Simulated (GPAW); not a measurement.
## Cost against accuracy in the optics of GaAs

Aim: to see which settings the spectrum of GaAs depends on, and what each costs.

Program: GPAW 26.7.0. Level of theory: DFT, PBE, plane-wave PAW (GPAW data sets), scalar-relativistic, RPA, optical limit. Results are calculated unless marked as measured.

This is a report of a sequence of runs, with most program output left out.

### Step 1. The starting structure

It takes space group F-43m (No. 216, cubic). Conventional cell: a = 5.654 Å, b = 5.654 Å, c = 5.654 Å, α = 90.00°, β = 90.00°, γ = 90.00°. Nearest to As lie 4 Ga at 2.45 Å. Ga has 4 As at 2.45 Å nearest. Farther neighbours are not listed.

As a file:

```
As Ga
1.0
     0.00000    2.82685    2.82685
     2.82685    0.00000    2.82685
     2.82685    2.82685    0.00000
As Ga
1 1
Direct
  0.75000 0.75000 0.75000
  0.00000 0.00000 0.00000
```

### Step 2. Bands for the response

The response needs many more empty bands than the density does.

This step: DFT, PBE, plane-wave PAW (GPAW data sets), scalar-relativistic, bands at fixed density (GPAW 26.7.0).

Contents of nscf.py:

```python
from ase.dft.bandgap import bandgap
from gpaw import GPAW, FermiDirac

calc = GPAW('gs.gpw').fixed_density(kpts={'size': (13, 13, 13), 'gamma': True}, nbands=37, convergence={'bands': 31},
                                    occupations=FermiDirac(0.001), txt='nscf.txt')
print('gap (eV)', bandgap(calc, output=None)[0])
print('direct gap (eV)', bandgap(calc, direct=True, output=None)[0])
print('top band over the Fermi level (eV)', min(calc.get_eigenvalues(kpt=k)[30] for k in range(len(calc.get_ibz_k_points()))) - calc.get_fermi_level())
calc.write('full.gpw', mode='all')
```

Run with:

```sh
$ OMP_NUM_THREADS=1 python nscf.py
```

It took 76 s on 1 thread of Arm Neoverse V2, shared host; peak memory 0.23 GiB.

This step gave:

```
gap on the k-mesh      : 0.5859 eV
direct gap on the mesh : 0.5859 eV
```

### Step 3. Dielectric function, RPA

Transitions between filled and empty bands, summed over the zone, give the optical response, so mesh, band count and broadening shape it.

The induced potential is part of this response.

This step: DFT, PBE, plane-wave PAW (GPAW data sets), scalar-relativistic, RPA, optical limit (GPAW 26.7.0).

Contents of df.py:

```python
from gpaw.response.df import DielectricFunction

df = DielectricFunction('full.gpw', frequencies={'type': 'nonlinear', 'domega0': 0.03, 'omega2': 8},
                        ecut=70,
                        eta=0.12,
                        nbands=31,
                        txt='df.txt')
for direction in ['x']:
    df.get_dielectric_function(xc='RPA', direction=direction, filename=f'df_{direction}.csv')
```

Run with:

```sh
$ OMP_NUM_THREADS=1 python df.py
```

The job ended after 8 s (1 thread; peak memory 0.27 GiB).

Read-outs, printed or worked out from the files:

```
electronic dielectric constant ε∞, mean over x, y and z (by symmetry where fewer were run) : 14.26
```

The Im ε, E ∥ x has structure finer than the step of the table below, so its rows give means over 0.5 eV, whole bins alone (the curve runs from 0 to 14.0 eV). Peaks (eV: height): 0.59: 5.87, 2.17: 12.5, 4.24: 19.8, 6.39: 8.33.

Sum at mesh points, not converged in k; values under the direct gap are tails of Lorentzian lines. Table of Im ε, E ∥ x by photon energy; means over each step:

| photon energy (eV) | Im ε, E ∥ x |
| --- | --- |
| 0.5 | 3.11 |
| 1.0 | 1.27 |
| 1.5 | 3.19 |
| 2.0 | 8.15 |
| 2.5 | 9.80 |
| 3.0 | 10.1 |
| 3.5 | 11.1 |
| 4.0 | 16.0 |
| 4.5 | 17.1 |
| 5.0 | 12.9 |
| 5.5 | 7.78 |
| 6.0 | 6.60 |
| 6.5 | 6.95 |
| 7.0 | 3.55 |
| 7.5 | 3.06 |
| 8.0 | 2.48 |
| 8.5 | 2.25 |
| 9.0 | 2.08 |
| 9.5 | 1.58 |
| 10.0 | 1.53 |
| 10.5 | 1.21 |
| 11.0 | 1.05 |
| 11.5 | 0.920 |
| 12.0 | 0.710 |
| 12.5 | 0.567 |
| 13.0 | 0.538 |
| 13.5 | 0.460 |

### Step 4. Scissors of 0.25 eV

The gap is opened by hand; the transitions move up and the static response falls.

df.py, as its differences from that of step 3:

```diff
@@ -6,2 +6,3 @@
                         nbands=31,
+                        eshift=0.25,
                         txt='df.txt')
```

Run with:

```sh
$ OMP_NUM_THREADS=1 python df.py
```

Run time: 8.5 s. Hardware: 1 thread; peak memory 0.27 GiB.

Numbers from this step:

- electronic dielectric constant ε∞, mean over x, y and z (by symmetry where fewer were run): 12.86

The Im ε has structure finer than the step of the table below, so its rows give means over 0.5 eV, whole bins alone (the curve runs from 0 to 14.0 eV). Peaks (eV: height): base run 0.59: 5.87, 2.17: 12.5, 4.24: 19.8, 6.39: 8.33; scissors of 0.25 eV 0.85: 5.84, 2.43: 12.6, 4.47: 19.8, 6.66: 8.36.

The runs together. Table of Im ε by photon energy; means over each step:

| photon energy (eV) | base run | scissors of 0.25 eV |
| --- | --- | --- |
| 0.5 | 3.11 | 1.13 |
| 1.0 | 1.27 | 2.97 |
| 1.5 | 3.19 | 2.30 |
| 2.0 | 8.15 | 4.21 |
| 2.5 | 9.80 | 10.3 |
| 3.0 | 10.1 | 10.3 |
| 3.5 | 11.1 | 9.92 |
| 4.0 | 16.0 | 13.2 |
| 4.5 | 17.1 | 17.6 |
| 5.0 | 12.9 | 16.3 |
| 5.5 | 7.78 | 9.07 |
| 6.0 | 6.60 | 7.27 |
| 6.5 | 6.95 | 7.19 |
| 7.0 | 3.55 | 4.98 |
| 7.5 | 3.06 | 3.21 |
| 8.0 | 2.48 | 2.70 |
| 8.5 | 2.25 | 2.42 |
| 9.0 | 2.08 | 2.18 |
| 9.5 | 1.58 | 1.81 |
| 10.0 | 1.53 | 1.56 |
| 10.5 | 1.21 | 1.37 |
| 11.0 | 1.05 | 1.13 |
| 11.5 | 0.920 | 0.985 |
| 12.0 | 0.710 | 0.823 |
| 12.5 | 0.567 | 0.654 |
| 13.0 | 0.538 | 0.549 |
| 13.5 | 0.460 | 0.503 |

ε∞ goes from 14.3 to 12.9, at about the same cost with the bands' step included (this step alone took 8.5 s, against 8 s).

### Step 5. Scissors of 0.5 eV

A scissors shift moves all empty bands up rigidly, as a cheap stand-in for the quasiparticle correction.

df.py, as its differences from that of step 4:

```diff
@@ -6,3 +6,3 @@
                         nbands=31,
-                        eshift=0.25,
+                        eshift=0.5,
                         txt='df.txt')
```

Run with:

```sh
$ OMP_NUM_THREADS=1 python df.py
```

The job ended after 8.1 s (1 thread; peak memory 0.27 GiB).

Numbers from this step:

```
electronic dielectric constant ε∞, mean over x, y and z (by symmetry where fewer were run) : 11.86
```

The Im ε has structure finer than the step of the table below, so its rows give means over 0.5 eV, whole bins alone (the curve runs from 0 to 14.0 eV). Peaks (eV: height): base run 0.59: 5.87, 2.17: 12.5, 4.24: 19.8, 6.39: 8.33; scissors of 0.5 eV 1.08: 5.86, 2.66: 12.4, 4.75: 19.8, 6.87: 8.32.

The runs together. The Im ε by photon energy; means over each step:

| photon energy (eV) | base run | scissors of 0.5 eV |
| --- | --- | --- |
| 0.5 | 3.11 | 0.340 |
| 1.0 | 1.27 | 3.22 |
| 1.5 | 3.19 | 1.34 |
| 2.0 | 8.15 | 3.24 |
| 2.5 | 9.80 | 8.19 |
| 3.0 | 10.1 | 9.86 |
| 3.5 | 11.1 | 10.2 |
| 4.0 | 16.0 | 11.1 |
| 4.5 | 17.1 | 16.1 |
| 5.0 | 12.9 | 17.2 |
| 5.5 | 7.78 | 13.0 |
| 6.0 | 6.60 | 7.83 |
| 6.5 | 6.95 | 6.65 |
| 7.0 | 3.55 | 7.00 |
| 7.5 | 3.06 | 3.58 |
| 8.0 | 2.48 | 3.09 |
| 8.5 | 2.25 | 2.50 |
| 9.0 | 2.08 | 2.27 |
| 9.5 | 1.58 | 2.11 |
| 10.0 | 1.53 | 1.60 |
| 10.5 | 1.21 | 1.55 |
| 11.0 | 1.05 | 1.22 |
| 11.5 | 0.920 | 1.06 |
| 12.0 | 0.710 | 0.934 |
| 12.5 | 0.567 | 0.718 |
| 13.0 | 0.538 | 0.574 |
| 13.5 | 0.460 | 0.545 |

ε∞ goes from 14.3 to 11.9, at about the same cost with the bands' step included (this step alone took 8.1 s, against 8 s).

### Step 6. Scissors of 0.75 eV

df.py, as its differences from that of step 5:

```diff
@@ -6,3 +6,3 @@
                         nbands=31,
-                        eshift=0.5,
+                        eshift=0.75,
                         txt='df.txt')
```

Run with:

```sh
$ OMP_NUM_THREADS=1 python df.py
```

Wall time 8 s (1 thread); peak memory 0.27 GiB.

This step gave:

| Item | Value |
| --- | --- |
| electronic dielectric constant ε∞, mean over x, y and z (by symmetry where fewer were run) | 11.08 |
| main peak of Im epsilon, first axis | 4.988 eV |

The Im ε has structure finer than the step of the table below, so its rows give means over 0.5 eV, whole bins alone (the curve runs from 0 to 14.0 eV). Peaks (eV: height): base run 0.59: 5.87, 2.17: 12.5, 4.24: 19.8, 6.39: 8.33; scissors of 0.75 eV 1.35: 5.87, 2.94: 12.6, 4.98: 19.9, 7.15: 8.41.

The runs together. Im ε against photon energy; means over each step:

| photon energy (eV) | base run | scissors of 0.75 eV |
| --- | --- | --- |
| 0.5 | 3.11 | 0.176 |
| 1.0 | 1.27 | 1.22 |
| 1.5 | 3.19 | 3.02 |
| 2.0 | 8.15 | 2.34 |
| 2.5 | 9.80 | 4.25 |
| 3.0 | 10.1 | 10.3 |
| 3.5 | 11.1 | 10.3 |
| 4.0 | 16.0 | 9.96 |
| 4.5 | 17.1 | 13.2 |
| 5.0 | 12.9 | 17.7 |
| 5.5 | 7.78 | 16.4 |
| 6.0 | 6.60 | 9.13 |
| 6.5 | 6.95 | 7.31 |
| 7.0 | 3.55 | 7.24 |
| 7.5 | 3.06 | 5.03 |
| 8.0 | 2.48 | 3.24 |
| 8.5 | 2.25 | 2.73 |
| 9.0 | 2.08 | 2.44 |
| 9.5 | 1.58 | 2.20 |
| 10.0 | 1.53 | 1.83 |
| 10.5 | 1.21 | 1.58 |
| 11.0 | 1.05 | 1.38 |
| 11.5 | 0.920 | 1.14 |
| 12.0 | 0.710 | 0.995 |
| 12.5 | 0.567 | 0.833 |
| 13.0 | 0.538 | 0.662 |
| 13.5 | 0.460 | 0.555 |

ε∞ goes from 14.3 to 11.1, at about the same cost with the bands' step included (this step alone took 8 s, against 8 s).

### Step 7. Scissors of 1 eV

df.py, as its differences from that of step 6:

```diff
@@ -6,3 +6,3 @@
                         nbands=31,
-                        eshift=0.75,
+                        eshift=1,
                         txt='df.txt')
```

Run with:

```sh
$ OMP_NUM_THREADS=1 python df.py
```

It took 8.3 s on 1 thread; peak memory 0.27 GiB.

This step gave:

- electronic dielectric constant ε∞, mean over x, y and z (by symmetry where fewer were run): 10.44
- main peak of Im epsilon, first axis: 5.238 eV

The Im ε has structure finer than the step of the table below, so its rows give means over 0.5 eV, whole bins alone (the curve runs from 0 to 14.0 eV). Peaks (eV: height): base run 0.59: 5.87, 2.17: 12.5, 4.24: 19.8, 6.39: 8.33; scissors of 1 eV 1.59: 5.96, 3.18: 12.7, 5.22: 19.8, 7.38: 8.39.

The runs together. Table of Im ε by photon energy; means over each step:

| photon energy (eV) | base run | scissors of 1 eV |
| --- | --- | --- |
| 0.5 | 3.11 | 0.112 |
| 1.0 | 1.27 | 0.402 |
| 1.5 | 3.19 | 3.26 |
| 2.0 | 8.15 | 1.37 |
| 2.5 | 9.80 | 3.27 |
| 3.0 | 10.1 | 8.23 |
| 3.5 | 11.1 | 9.89 |
| 4.0 | 16.0 | 10.2 |
| 4.5 | 17.1 | 11.2 |
| 5.0 | 12.9 | 16.1 |
| 5.5 | 7.78 | 17.2 |
| 6.0 | 6.60 | 13.0 |
| 6.5 | 6.95 | 7.87 |
| 7.0 | 3.55 | 6.69 |
| 7.5 | 3.06 | 7.04 |
| 8.0 | 2.48 | 3.61 |
| 8.5 | 2.25 | 3.11 |
| 9.0 | 2.08 | 2.52 |
| 9.5 | 1.58 | 2.29 |
| 10.0 | 1.53 | 2.13 |
| 10.5 | 1.21 | 1.61 |
| 11.0 | 1.05 | 1.56 |
| 11.5 | 0.920 | 1.24 |
| 12.0 | 0.710 | 1.07 |
| 12.5 | 0.567 | 0.945 |
| 13.0 | 0.538 | 0.725 |
| 13.5 | 0.460 | 0.581 |

ε∞ goes from 14.3 to 10.4, at about the same cost with the bands' step included (this step alone took 8.3 s, against 8 s).

### Step 8. Scissors of 1.5 eV

df.py, as its differences from that of step 7:

```diff
@@ -6,3 +6,3 @@
                         nbands=31,
-                        eshift=1,
+                        eshift=1.5,
                         txt='df.txt')
```

Run with:

```sh
$ OMP_NUM_THREADS=1 python df.py
```

It took 8.1 s on 1 thread; peak memory 0.27 GiB.

This step gave:

| Property | Result |
| --- | --- |
| electronic dielectric constant ε∞, mean over x, y and z (by symmetry where fewer were run) | 9.425 |
| main peak of Im epsilon, first axis | 5.739 eV |

The Im ε has structure finer than the step of the table below, so its rows give means over 0.5 eV, whole bins alone (the curve runs from 0 to 14.0 eV). Peaks (eV: height): base run 0.59: 5.87, 2.17: 12.5, 4.24: 19.8, 6.39: 8.33; scissors of 1.5 eV 2.10: 5.92, 3.68: 12.7, 5.71: 19.8, 7.91: 8.47.

The runs together. Im ε against photon energy; means over each step:

| photon energy (eV) | base run | scissors of 1.5 eV |
| --- | --- | --- |
| 0.5 | 3.11 | 0.0607 |
| 1.0 | 1.27 | 0.152 |
| 1.5 | 3.19 | 0.430 |
| 2.0 | 8.15 | 3.28 |
| 2.5 | 9.80 | 1.39 |
| 3.0 | 10.1 | 3.28 |
| 3.5 | 11.1 | 8.24 |
| 4.0 | 16.0 | 9.93 |
| 4.5 | 17.1 | 10.3 |
| 5.0 | 12.9 | 11.2 |
| 5.5 | 7.78 | 16.2 |
| 6.0 | 6.60 | 17.3 |
| 6.5 | 6.95 | 13.1 |
| 7.0 | 3.55 | 7.90 |
| 7.5 | 3.06 | 6.72 |
| 8.0 | 2.48 | 7.08 |
| 8.5 | 2.25 | 3.64 |
| 9.0 | 2.08 | 3.13 |
| 9.5 | 1.58 | 2.54 |
| 10.0 | 1.53 | 2.31 |
| 10.5 | 1.21 | 2.14 |
| 11.0 | 1.05 | 1.63 |
| 11.5 | 0.920 | 1.58 |
| 12.0 | 0.710 | 1.25 |
| 12.5 | 0.567 | 1.09 |
| 13.0 | 0.538 | 0.953 |
| 13.5 | 0.460 | 0.733 |

ε∞ goes from 14.3 to 9.43, at about the same cost with the bands' step included (this step alone took 8.1 s, against 8 s).

### Step 9. Runs side by side

Times include the step that made the bands; memory is that of the last step alone.

Times are for 1 thread of Arm Neoverse V2, shared host. Results by setting:

| no. | run | electronic dielectric constant ε∞, mean over x, y and z (by symmetry where fewer were run) | time | memory (GiB) |
| --- | --- | --- | --- | --- |
| 1 | dielectric function, RPA | 14.26 | 84 s | 0.27 |
| 2 | scissors of 0.25 eV | 12.86 | 85 s | 0.27 |
| 3 | scissors of 0.5 eV | 11.86 | 85 s | 0.27 |
| 4 | scissors of 0.75 eV | 11.08 | 84 s | 0.27 |
| 5 | scissors of 1 eV | 10.44 | 85 s | 0.27 |
| 6 | scissors of 1.5 eV | 9.425 | 85 s | 0.27 |

### Step 10. Outcome

| Item | Value |
| --- | --- |
| electronic dielectric constant ε∞, mean over x, y and z (by symmetry where fewer were run) (RPA) | 14.3 |

**Reading.** ε∞ moves most in “scissors of 1.5 eV” (-34 %), “scissors of 1 eV” (-27 %) and “scissors of 0.75 eV” (-22 %). On the mesh the gap is 0.59 eV and the least direct gap 0.59 eV. Across the runs of step 9 the electronic dielectric constant ε∞, mean over x, y and z (by symmetry where fewer were run) runs from 9.43 (scissors of 1.5 eV) to 14.3 (dielectric function, RPA). Excitons and phonon-assisted transitions are missing; PBE gaps are as a rule too small, which pulls the onset down and ε∞ up. In the base run the sum runs over mesh points 0.15 Å⁻¹ apart with no interpolation, so peaks are partly noise of the mesh; over so small a direct gap single mesh points weigh heavily, so ε∞, n and their changes from run to run can be far off.

[Machine, clock and banner lines and Python warnings are left out of the logs.]

[Logs are printed without paths, hosts, clocks, repeated set-up lines and the standing remarks that a program may print on its own settings, such as how far it seeks lower states.]

[Hosts, paths, dates, database ids (printed as entryN), source tags and the programs' standing remarks are cut or masked in the printed files.]
